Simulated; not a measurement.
Entries from a set of simulations; values are calculated unless marked as measured.

**How AlP (F-43m) expands on warming**

The structure is cubic, space group F-43m (No. 216). Conventional cell: a = 5.544 Å, b = 5.544 Å, c = 5.544 Å, α = 90.00°, β = 90.00°, γ = 90.00°. Al has 4 P at 2.40 Å nearest. Nearest to P lie 4 Al at 2.40 Å. Farther neighbours are not listed.

```
method                                           : DFT RPBE, scalar-relativistic, plane waves, PAW
program                                          : unnamed code
settings of one run                              : cutoff 487.2 eV, 8×8×8 k-mesh, fixed occupations, highest temperature 800 K, 4×4×4 q-mesh
cost                                             : 5 runs, 9.5 min in all on 2 threads of Arm Neoverse V1, shared host (the runs of this entry)
notes                                            : The database entry behind the starting cell differs from later determinations by our own check (0.1 to 0.3 % short, probably kX units). The program’s warnings: phonon interpolation lacks quadrupole term and thermal expansion settings.
settings of these figures                        : RPBE, 487.2 eV, k 8×8×8, q 4×4×4
volume expansion coefficient at 298 K            : 12.46 1e-6/K
C_P at 298 K                                     : 20.88 J/mol-atom/K
entropy at 298 K                                 : 21.37 J/mol-atom/K
isothermal bulk modulus at 298 K                 : 76.07 GPa
Grüneisen parameter at 298 K                     : 0.5873
volume at 298 K                                  : 21.44 Å³/atom
principal linear expansion coefficients at 298 K : 4.153, 4.153, 4.153 1e-6/K
```

Near room temperature AlP expands by 12.5 × 10⁻⁶/K in volume by RPBE, with C_P = 20.9 J/(mol K) per mole of atoms and B_T = 76.1 GPa. At low temperature the volume shrinks on warming, because modes with negative Grüneisen parameters outweigh the rest; the coefficient turns positive near 90 K.

[Logs are printed without paths, hosts, clocks, repeated set-up lines and the standing remarks that a program may print on its own settings, such as how far it seeks lower states.]

[Hosts, paths, dates, database ids (printed as entryN), source tags and the programs' standing remarks are cut or masked in the printed files.]

[A step with changed settings may run another functional than the one named; its input shows which.]
